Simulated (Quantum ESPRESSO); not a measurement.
Computed results, one entry a study.

## Bands by layer and vacuum level of monolayer T-CdI2

The cell holds 3 atoms: 2 I and 1 Cd. Its edges and angles: a = 4.346 Å, b = 4.346 Å, c = 18.444 Å, α = 90.0°, β = 90.0°, γ = 120.0°. It derives from CdI2. How the cell was made: sheets cut from a layered crystal; 1 sheet.; then relaxed. Regions: L1, 1 atom (1 I); L2, 1 atom (1 Cd); L3, 1 atom (1 I). Vacuum lies along c.

```yaml
method: DFT, PBEsol, plane waves, ultrasoft GBRV pseudopotentials, scalar-relativistic
program: Quantum ESPRESSO 7.5
settings_of_one_run: cutoff 544.2 eV, 6×6×1 k-mesh, fd occupations, smearing width 0.02 eV, gbrv-pbesol-1.5, 21 bands, spectral half width 0.05 eV, supercell matrix ([1, 0, 0], [0, 1, 0], [0, 0, 1]), weights of the smooth orbitals' plane-wave coefficients, renormalised
notes: Spin–orbit coupling is left out, which matters for the heavy atoms here. The affinity uses the Kohn–Sham gap, which is too small, so the true affinity is lower and the true ionisation potential usually higher.
ionisation_potential: 6.49 eV
electron_affinity_kohn_sham: 3.93 eV
```

The valence top of monolayer T-CdI2 lies 6.49 eV below the vacuum and the lowest empty level 3.93 eV. The gap on the path is indirect, from a point between Γ and M to M.

Wall times in the study that this comes from, which may hold more runs than are used here (CdI2, 3 atoms, cutoff 544.2 eV), on shared hosts:

| program | run | level | k-mesh | hardware | runs | wall time |
| --- | --- | --- | --- | --- | --- | --- |
| Quantum ESPRESSO's pw.x | relaxation of atoms | PBEsol+D3(BJ) | 6×6×1 | 4 MPI ranks of Arm Neoverse V1 | 1 | 91 s |
| Quantum ESPRESSO's pw.x | SCF | PBEsol | 6×6×1 | 4 MPI ranks of Arm Neoverse V1 | 2 | 21 to 22 s each |
| Quantum ESPRESSO's pp.x and average.x | post-processing | PBEsol | 6×6×1 | 1 thread of Arm Neoverse V1 | 2 | 2.4 s each |
| Quantum ESPRESSO's pw.x | bands at fixed density | PBEsol | – | 4 MPI ranks of Arm Neoverse V1 | 2 | 52 to 53 s each |
| Quantum ESPRESSO's projwfc.x | projections | PBEsol | 6×6×1 | 4 MPI ranks of Arm Neoverse V1 | 1 | 1.1 s |

Each time is that of one step. Some steps read the files of earlier runs, which need not all be listed here.

[Logs are printed without paths, hosts, clocks, repeated set-up lines and the standing remarks that a program may print on its own settings, such as how far it seeks lower states.]

[Hosts, paths, dates, database ids (printed as entryN), source tags and the programs' standing remarks are cut or masked in the printed files.]

[Maps of the electrostatic potential energy from the unnamed code leave out the sawtooth potential of an applied field or a dipole correction, so their vacuum need not be flat; work functions include it.]
